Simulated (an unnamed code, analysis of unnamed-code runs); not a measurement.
# Formation energy and levels of the vacancy V_Al in AlAs (F-43m)

Wanted: the transition levels of a vacancy in AlAs (F-43m), from a cell of 54 host atoms with 1 Al taken out.

Program: the unnamed code. Level of theory: place-levels on PBE runs: charge-transition levels and formation energies with image-charge correction and potential alignment at the atomic sites; PAW set soft_1. Results are calculated unless marked as measured.

### 1. The starting structure

The cell holds 53 atoms: 26 Al and 27 As. Cell: a = 12.150 Å, b = 12.150 Å, c = 12.150 Å, α = 60.0°, β = 60.0°, γ = 60.0°. It derives from AlAs (space group F-43m). Nearest the centre at fractional (0.333, 0.667, 0.667): As30 at 2.48 Å, As34 at 2.48 Å, As18 at 2.48 Å, As35 at 2.48 Å, Al50 at 4.05 Å, Al46 at 4.05 Å, Al23 at 4.05 Å, Al31 at 4.05 Å.

Structure file:

```xyz
53
Lattice="0.0000 8.5915 8.5915 8.5915 0.0000 8.5915 8.5915 8.5915 0.0000" Properties=species:S:1:pos:R:3 pbc="T T T"
Al    0.0000    0.0000    0.0000
As    1.4319    1.4319    1.4319
Al    2.8638    2.8638    0.0000
As    4.2957    4.2957    1.4319
Al    5.7276    5.7276    0.0000
As    7.1596    7.1596    1.4319
Al    2.8638    0.0000    2.8638
As    4.2957    1.4319    4.2957
Al    5.7276    2.8638    2.8638
As    7.1596    4.2957    4.2957
Al    8.5915    5.7276    2.8638
As   10.0234    7.1596    4.2957
Al    5.7276    0.0000    5.7276
As    7.1596    1.4319    7.1596
Al    8.5915    2.8638    5.7276
As   10.0234    4.2957    7.1596
Al   11.4553    5.7276    5.7276
As   12.8872    7.1596    7.1596
Al    0.0000    2.8638    2.8638
As    1.4319    4.2957    4.2957
Al    2.8638    5.7276    2.8638
As    4.2957    7.1596    4.2957
Al    5.7276    8.5915    2.8638
As    7.1596   10.0234    4.2957
Al    2.8638    2.8638    5.7276
As    4.2957    4.2957    7.1596
Al    5.7276    5.7276    5.7276
As    7.1596    7.1596    7.1596
Al    8.5915    8.5915    5.7276
As   10.0234   10.0234    7.1596
Al    5.7276    2.8638    8.5915
As    7.1596    4.2957   10.0234
Al    8.5915    5.7276    8.5915
As   10.0234    7.1596   10.0234
As   12.8872   10.0234   10.0234
Al    0.0000    5.7276    5.7276
As    1.4319    7.1596    7.1596
Al    2.8638    8.5915    5.7276
As    4.2957   10.0234    7.1596
Al    5.7276   11.4553    5.7276
As    7.1596   12.8872    7.1596
Al    2.8638    5.7276    8.5915
As    4.2957    7.1596   10.0234
Al    5.7276    8.5915    8.5915
As    7.1596   10.0234   10.0234
Al    8.5915   11.4553    8.5915
As   10.0234   12.8872   10.0234
Al    5.7276    5.7276   11.4553
As    7.1596    7.1596   12.8872
Al    8.5915    8.5915   11.4553
As   10.0234   10.0234   12.8872
Al   11.4553   11.4553   11.4553
As   12.8872   12.8872   12.8872
```

Known beforehand: the electronic dielectric constant, 9.51, and the static one, 11.54, computed on the host (DFPT, PBEsol, on the r2SCAN cell), and a cell off the functional's own equilibrium shifts the ionic part.

The cell's shortest repeat is 12.2 Å.

### 2. What was run first

A transition level is the Fermi level at which two charge states cost the same, so each charge needs its own total energy, at its own relaxed structure.

Random displacements of about 0.05 Å break the site symmetry at the start, so that the relaxation can reach a distorted minimum if there is one. Forces are taken at the zone centre alone. The cell holds 1 electron more than the neutral one, with a uniform background that keeps it neutral on the whole.

The sampling was tested on the host first: at the k-points planned (1x1x1 Gamma-centred) its energy lies 0.209 eV an atom from the dense-mesh value, so the final energies take a denser sampling.

One of the inputs; charge, spin and start change from state to state.

Input file qm1.relax_smeared/input.yaml:

```yaml
crystal:
  lattice:
    - [0.0, 2.86382453, 2.86382453]
    - [2.86382453, 0.0, 2.86382453]
    - [2.86382453, 2.86382453, 0.0]
  atoms:
    - { symbol: Al, position: [0.0, 0.0, 0.0] }
    - { symbol: As, position: [0.25, 0.25, 0.25] }
  supercell: [3, 3, 3]
  defects: [{ vacancy: 34 }]
total_charge: -1
basis:
  ecutwfc: 420
  xc_grid: 2
hamiltonian:
  xc: pbe
  pseudopotentials: { kind: paw, paw: { folder: soft_1 } }
kpoints:
  mp_grid: { grid: [1, 1, 1] }
scf:
  occupations: { method: fermi_dirac, width: 0.01 }
  max_iter: 100
output:
  forces: true
  charged_corrections: { epsilon: 9.51, static_epsilon: 11.54 }
relax:
  f_tol: 0.01
  max_steps: 80
  random_displacement: { amplitude: 0.05, seed: 8928 }
checkpoint:
  write: "../qm1.relax_smeared.run"
  compress: false
  write_wavefunctions: true
  write_every: 100000
```

Launch:

```sh
$ dft run input.yaml --threads 4 --pin off --max-ram 7536MiB --backend cpu --events-out ev --progress --plain --runs-dir out
```

Defect states can disperse in a cell of this size, so the energy is taken again at a 2×2×2 shifted mesh, on the relaxed structure.

The run of this state that the levels use, under PBE:

Input file qm1.point/input.yaml:

```yaml
crystal:
  checkpoint: "../qm1.relax_smeared.run"
  host: checkpoint
total_charge: -1
basis:
  ecutwfc: 420
  xc_grid: 2
hamiltonian:
  xc: pbe
  pseudopotentials: { kind: paw, paw: { folder: soft_1 } }
kpoints:
  mp_grid: { grid: [2, 2, 2], shift: [0.5, 0.5, 0.5] }
scf:
  occupations: { method: fermi_dirac, width: 0.01 }
  max_iter: 100
output:
  forces: true
  eigenvalues: true
  charged_corrections:
    epsilon: 9.51
    static_epsilon: 11.54
    defect_position: [0.333333, 0.666667, 0.666667]
  eigenstates: { localisation: true }
  populations: true
  band_densities: [{ bands: [v1, v1] }, { bands: [c1, c1] }]
  write_density: true
  write_potential: true
  volumetric_format: npy
checkpoint:
  read: "../qm1.relax_smeared.run"
  write: "../qm1.point.run"
  compress: false
  write_wavefunctions: false
  write_every: 100000
```

Relaxations under PBE at the zone centre alone; times on 4 threads of Arm Neoverse V2, shared host:

| charge | moment (μB) | occupations | outcome | steps | largest displacement against the far atoms (Å) | time |
| --- | --- | --- | --- | --- | --- | --- |
| −1 | 0 | fermi-dirac | converged | 5 | 0.04 | 70 s |
| −1 | 2 | fermi-dirac | converged | 9 | 0.28 | 2.9 min |
| 0 | 1 | fermi-dirac | converged | 6 | 0.23 | 2.4 min |
| 0 | 3 | fermi-dirac | converged | 5 | 0.14 | 76 s |

Single points under PBE at a 2×2×2 shifted mesh; times on 4 threads of Arm Neoverse V2, shared host:

```
charge  moment (μB)  occupations    outcome     time
    −1            0  fermi-dirac  converged  1.8 min
    −1            2  fermi-dirac  converged  4.9 min
     0            1  fermi-dirac  converged  7.1 min
     0            3  fermi-dirac  converged  4.8 min
```

Distances (Å) from the ideal centre to the nearest atoms after relaxation with PBE:

| charge | moment (μB) | 1. | 2. | 3. | 4. | 5. | 6. |
| --- | --- | --- | --- | --- | --- | --- | --- |
| −1 | 0 | As 2.48 | As 2.48 | As 2.49 | As 2.50 | Al 4.01 | Al 4.01 |
| −1 | 2 | As 2.21 | As 2.64 | As 2.64 | As 2.64 | Al 3.94 | Al 3.94 |
| 0 | 1 | As 2.58 | As 2.58 | As 2.58 | As 2.71 | Al 4.04 | Al 4.04 |
| 0 | 3 | As 2.61 | As 2.61 | As 2.61 | As 2.63 | Al 4.04 | Al 4.04 |

### 3. Levels against the band edges, PBE

A charged cell interacts with its images and the background, and its potential has another zero than the host's. place-levels removes the first by a point-charge model, screened by the static dielectric constant since the ions have relaxed around the charge, and the second by comparing potentials at atoms far from the defect.

The host is a run of the defect-free crystal in the same cutoffs, grids and k-points, so that basis and sampling errors cancel in part in the differences. The host is run in a cell of 2 atoms on a matching mesh. Its band edges are searched through the zone by a band path, so the gap is smaller than, or equal to, that on the mesh. Chemical potentials are energies per atom of Al (fcc), run with the same functional and cutoff.

Input file levels.point.yaml:

```yaml
host:
  run: host.point.run
states: [qm1.point.run, qm1_M2.point.run, q0_M1.point.run, q0_M3.point.run]
geometry_from:
  qm1.point.run: qm1.relax_smeared.run
  qm1_M2.point.run: qm1_M2.relax_smeared.run
  q0_M1.point.run: q0_M1.relax_smeared.run
  q0_M3.point.run: q0_M3.relax_smeared.run
chemical_potentials:
  Al:
    energy: -537.508808
    dataset: <sha256 of the dataset>
epsilon: 9.51
static_epsilon: 11.54
vertical:
  - { from: qm1.point.run, to: qm1.point_neutral.run }
  - { from: qm1_M2.point.run, to: qm1_M2.point_neutral.run }
```

Launch:

```sh
$ dft place-levels levels.point.yaml -- --threads 4 --pin off --max-ram 7536MiB
```

Numbers of over 12 decimals in the logs are rounded to 6 here.

Output:

```text
[... repeated set-up lines and file paths are left out, and long positions are rounded to six places ...]
(0/-1) 0.408 eV above the valence edge, 1.097 eV under the conduction edge
formation energy of charge 0: +4.115 eV with the Fermi level at the valence edge
formation energy of charge -1: +4.523 eV with the Fermi level at the valence edge
vertical -1 to 0: no energy, since no alignment is typed
  the change from vertical[0].from (qm1.point.run) to vertical[0].to (qm1.point_neutral.run): by its potential at epsilon 9.51 it stands at 0.413 0.745 0.746, with an rms radius of about 2.9 Å (1.7 1.7 1.7 Å across the planes of the cell's vectors); [...]
vertical -1 to 0: no energy, since no alignment is typed
  the change from vertical[1].from (qm1_M2.point.run) to vertical[1].to (qm1_M2.point_neutral.run): by its potential at epsilon 9.51 it stands at 0.421 0.751 0.748, with an rms radius of about 2.8 Å (1.7 1.8 1.5 Å across the planes of the cell's vectors); [...]
  edges by pbe, gap 1.504 eV; the host is sampled to repeats of 24.30 Å
  the defect's cells are sampled to repeats of 24.30 Å, like sampling
  charge 0: +0.000 eV for its dipole among its images, +0.000 omitted
  states[2] (q0_M1.point.run): levels filled in part (TS 0.005 eV): its energy is of no whole electron's
  charge -1: -145107.0882 eV with its correction of +0.359 eV, at epsilon 11.54, aligned at sites: -0.1925 eV, mean over 19 atomic sites at or beyond 6.08 Å from the defect at [0.3333, 0.6667, 0.6667], with +0.000000 for the charge's moments and without [...]
  charge 0: states[3] (q0_M3.point.run) stands 0.190 eV higher, with a moment of 3.00 μB against 1.00
  charge -1: states[0] (qm1.point.run) stands 0.007 eV higher, with a moment of 0.00 μB against 2.00
  states[0] (qm1.point.run): levels filled in part (TS 0.019 eV): its energy is of no whole electron's
  of states[2] (q0_M1.point.run): its alignment with the host at atomic sites is doubtful: the mean over the far sites moves by -0.0718 eV from their farther parts to their nearer, more than 0.05 eV. [...]
  of states[1] (qm1_M2.point.run): it parts from the run at its places by a charge that spreads by about 1.8 Å along one vector (1.7 Å or more is wide), by its potential at epsilon 9.51, taken for that of held ions (one typed too small widens it), where the [...]
  of states[3] (q0_M3.point.run): its moments are held at its close (magnetization.spin_locking), by a field of 0.068 eV a Bohr magneton, and its energy and levels are of the state that this holds: a run that lets them go can end lower
  of states[0] (qm1.point.run): how wide its charge is, is not read beside other atoms or cores, and a band state would take no correction. [...]
  vertical[0].from (qm1.point.run): levels filled in part (TS 0.019 eV): its energy is of no whole electron's
  vertical[0].to (qm1.point_neutral.run): levels filled in part (TS 0.007 eV): its energy is of no whole electron's
  of vertical[0].to (qm1.point_neutral.run): its moments are held at its close (magnetization.spin_locking), by a field of 0.041 eV a Bohr magneton, and its energy and levels are of the state that this holds: a run that lets them go can end lower
  of vertical[1].from (qm1_M2.point.run): it parts from the run at its places by a charge that spreads by about 1.8 Å along one vector (1.7 Å or more is wide), by its potential at epsilon 9.51, taken for that of held ions (one typed too small widens it), [...]
  vertical[1].to (qm1_M2.point_neutral.run): levels filled in part (TS 0.004 eV): its energy is of no whole electron's
  of vertical[1].to (qm1_M2.point_neutral.run): it set out from the moments of a save, which an earlier run chose (saved_moments_taken); [...]
```

It took 0.3 s on 4 threads of Arm Neoverse V2, shared host.

Levels between the charges placed, in eV above the valence top:

|  | gap (eV) | (0/−1) |
| --- | --- | --- |
| PBE | 1.50 | 0.41 |

Corrections by state:

```
charge  moment (μB)  image terms and alignment (eV)  band filling (eV)  ε used  over the lowest of its charge, as the program ranks them, band filling apart (eV)
     0          1.0                           0.000                  -       -                                                                              0.000
    −1          2.0                           0.359                  -   11.54                                                                              0.000
     0          3.0                           0.000                  -       -                                                                              0.190
    −1          0.0                           0.370                  -   11.54                                                                              0.007
```

The charged structures listed were also run neutral, and place-levels reads from each pair, by the potential or the spins, how wide the charge is by which they differ; that can be the carrier of either run.

| charge | rms radius (Å) | spread where it is widest against the cell (Å) | wide from (Å) | reading |
| --- | --- | --- | --- | --- |
| −1 | 2.8 | 1.79 | 1.72 | wide |

The neutral runs of these pairs need not share the spin of the lowest neutral state, and very wide values only mean spread over the cell.

From the program's caveats on the states, each cut to its opening words:

- charge 0 (1 μB): its alignment with the host at atomic sites is doubtful: the mean over the far sites moves by -0.0718 eV from their farther parts to their nearer, more than [...]
- charge 0 (1 μB): its moments are held at its close (magnetization.spin_locking), by a field of 0.038 eV a Bohr magneton, and its energy and levels are of the state that this [...]
- charge −1 (2 μB): it parts from the run at its places by a charge that spreads by about 1.8 Å along one vector (1.7 Å or more is wide), by its potential at epsilon 9.51, taken [...]
- charge 0 (3 μB): its moments are held at its close (magnetization.spin_locking), by a field of 0.068 eV a Bohr magneton, and its energy and levels are of the state that this [...]
- charge −1: how wide its charge is, is not read beside other atoms or cores, and a band state would take no correction

The host's formation energy from the elements is -0.486 eV per atom; it sets how far the chemical potentials can move.

Limit set by the element alone; other compounds of these elements are not counted. Chemical potentials from the elements' reference states: Al 0.00 eV, As -0.97 eV. Formation energies (Al-rich), with the Fermi level at the valence top and at the conduction bottom (gap 1.50 eV):

```
charge  at valence top (eV)  at conduction bottom (eV)  correction included (eV)
     0                 4.12                       4.12                      0.00
    −1                 4.52                       3.02                      0.36
```

```json
{"Fermi level (eV)": "0.00", "lowest formation energy (eV)": "4.12"}
{"Fermi level (eV)": "0.14", "lowest formation energy (eV)": "4.12"}
{"Fermi level (eV)": "0.27", "lowest formation energy (eV)": "4.12"}
{"Fermi level (eV)": "0.41", "lowest formation energy (eV)": "4.11"}
{"Fermi level (eV)": "0.55", "lowest formation energy (eV)": "3.98"}
{"Fermi level (eV)": "0.68", "lowest formation energy (eV)": "3.84"}
{"Fermi level (eV)": "0.82", "lowest formation energy (eV)": "3.70"}
{"Fermi level (eV)": "0.96", "lowest formation energy (eV)": "3.57"}
{"Fermi level (eV)": "1.09", "lowest formation energy (eV)": "3.43"}
{"Fermi level (eV)": "1.23", "lowest formation energy (eV)": "3.29"}
{"Fermi level (eV)": "1.37", "lowest formation energy (eV)": "3.16"}
{"Fermi level (eV)": "1.50", "lowest formation energy (eV)": "3.02"}
```

Limit set by the element alone; other compounds of these elements are not counted. Chemical potentials from the elements' reference states: As 0.00 eV, Al -0.97 eV. Formation energy by charge state (As-rich; gap 1.50 eV):

| charge | at valence top (eV) | at conduction bottom (eV) | correction included (eV) |
| --- | --- | --- | --- |
| 0 | 3.14 | 3.14 | 0.00 |
| −1 | 3.55 | 2.05 | 0.36 |

Fermi level (eV), lowest formation energy (eV) and a bar from the least value:
```
     0.00       3.14 ##############################
     0.14       3.14 ##############################
     0.27       3.14 ##############################
     0.41       3.14 ##############################
     0.55       3.00 ##########################
     0.68       2.87 ######################
     0.82       2.73 ###################
     0.96       2.59 ###############
     1.09       2.46 ###########
     1.23       2.32 #######
     1.37       2.18 ####
     1.50       2.05
```

### 4. Summary of results

| Property | Result |
| --- | --- |
| gap of the host | 1.50 eV (PBE) |
| level (0/minus 1) | 0.41 eV above the valence top |
| lowest of the charges placed, just above the valence top (0.02 eV) | 0 |
| lowest of the charges placed, just below the conduction bottom (0.02 eV) | −1 |
| lowest formation energy at mid-gap of the charges run, Al-rich | 3.77 eV |
| lowest formation energy at mid-gap of the charges run, As-rich | 2.80 eV |
| standing of these levels | doubtful, see below |

**Reading.** Of the charges placed (−1 and 0), the lowest changes at 0.41 eV (0/−1) above the valence top, in a gap of 1.50 eV. A neutral run at a charged structure lies 0.07 eV below the neutral state placed. Unless it holds a band carrier, charge 0 isn't at its lowest here, and with that energy the steps would read (0/−1) 0.47 eV, which can change which charges are lowest. Charges above 0 and below −1 were not placed, so these runs say nothing of levels that involve them. States placed: 0 at 1 μB and 3 μB; −1 at 2 μB and 0 μB. Other spin states or structures, where not listed, weren't placed. The program doubts the alignment of potentials for at least one state, a sign that the cell is small. Keep in mind: PBE makes the gap too small and tends to spread out bound carriers; force components of up to 0.28 eV/Å remain in a run at the final settings.

[Logs are printed without paths, hosts, clocks, repeated set-up lines and the standing remarks that a program may print on its own settings, such as how far it seeks lower states.]

[Hosts, paths, dates, database ids (printed as entryN), source tags and the programs' standing remarks are cut or masked in the printed files.]

[Where a table of states has a column of steps, it counts the stored structures, which are thinned; the runs took as many ionic steps or more.]

[A defect's name tells the site on which it was built; relaxed atoms can leave that site.]

[For some hosts the program warned that the k-mesh of the response run may be too coarse for force constants and the static dielectric constant; such warnings are not shown here.]
